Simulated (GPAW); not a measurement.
## How the form of the self-energy moves the gap of AlHO2 (Pmn2_1)

It takes space group Pmn2_1 (No. 31, orthorhombic). The conventional cell has a = 2.832 Å, b = 4.224 Å, c = 4.712 Å, α = 90.00°, β = 90.00°, γ = 90.00°. Nearest to Al lie 6 O at 1.86 to 2.03 Å. Nearest to H lie 1 O at 1.05 Å. O has 1 H at 1.50 Å and 3 Al at 1.86 to 1.88 Å nearest. Nearest to O lie 1 H at 1.05 Å and 3 Al at 1.96 to 2.03 Å. Farther neighbours and most contacts between anions are not listed.

```
method                                  : DFT, LDA, plane waves, PAW (and 3 further levels or steps)
program                                 : GPAW 26.7.0
settings of one run                     : cutoff 600 eV, GPAW PAW setups 1.2.1 data release, 4×2×2 k-mesh, nbands 199
cost                                    : 6 runs, 2 min in all on 4 MPI ranks of Arm Neoverse V1, shared host (the runs of this entry)
notes                                   : The cell and positions come from the Crystallography Open Database and are kept as given unless a step says otherwise. Bands and cutoff are finite, so the gap is not at the basis limit. The miss can reach some tenths of an eV and take either sign; the mesh is an error of its own. The 4×2×2 mesh is coarse for this cell, which bears on the long-range parts of exchange and screening. Mesh or cutoff lie under what a gap needs, so these runs test behaviour and cost; their gaps are not to be quoted.
G0W0, Godby-Needs plasmon pole          : 8.389 eV
one-shot HSE06                          : 8.015 eV
G0W0, extrapolated in the cutoff        : 8.854 eV
one-shot Hartree-Fock                   : 16.854 eV
G0W0, full frequency, Hilbert transform : 8.431 eV
known limits                            : not at the basis limit; coarse k mesh
```

One-shot HSE06: −0.374 eV against G0W0, Godby-Needs plasmon pole. G0W0, extrapolated in the cutoff: +0.465 eV against G0W0, Godby-Needs plasmon pole, at other bands or cutoff, so not like for like.

[Paths, hosts, dates, memory and timing lines, banners, echoed tables and standing remarks are left out of the program output.]

[Logs are printed without paths, hosts, clocks, repeated set-up lines and the standing remarks that a program may print on its own settings, such as how far it seeks lower states.]

[Runs of the session that timed out or met a known fault of the program may be left out.]

[Hosts, paths, dates, database ids (printed as entryN), source tags and the programs' standing remarks are cut or masked in the printed files.]
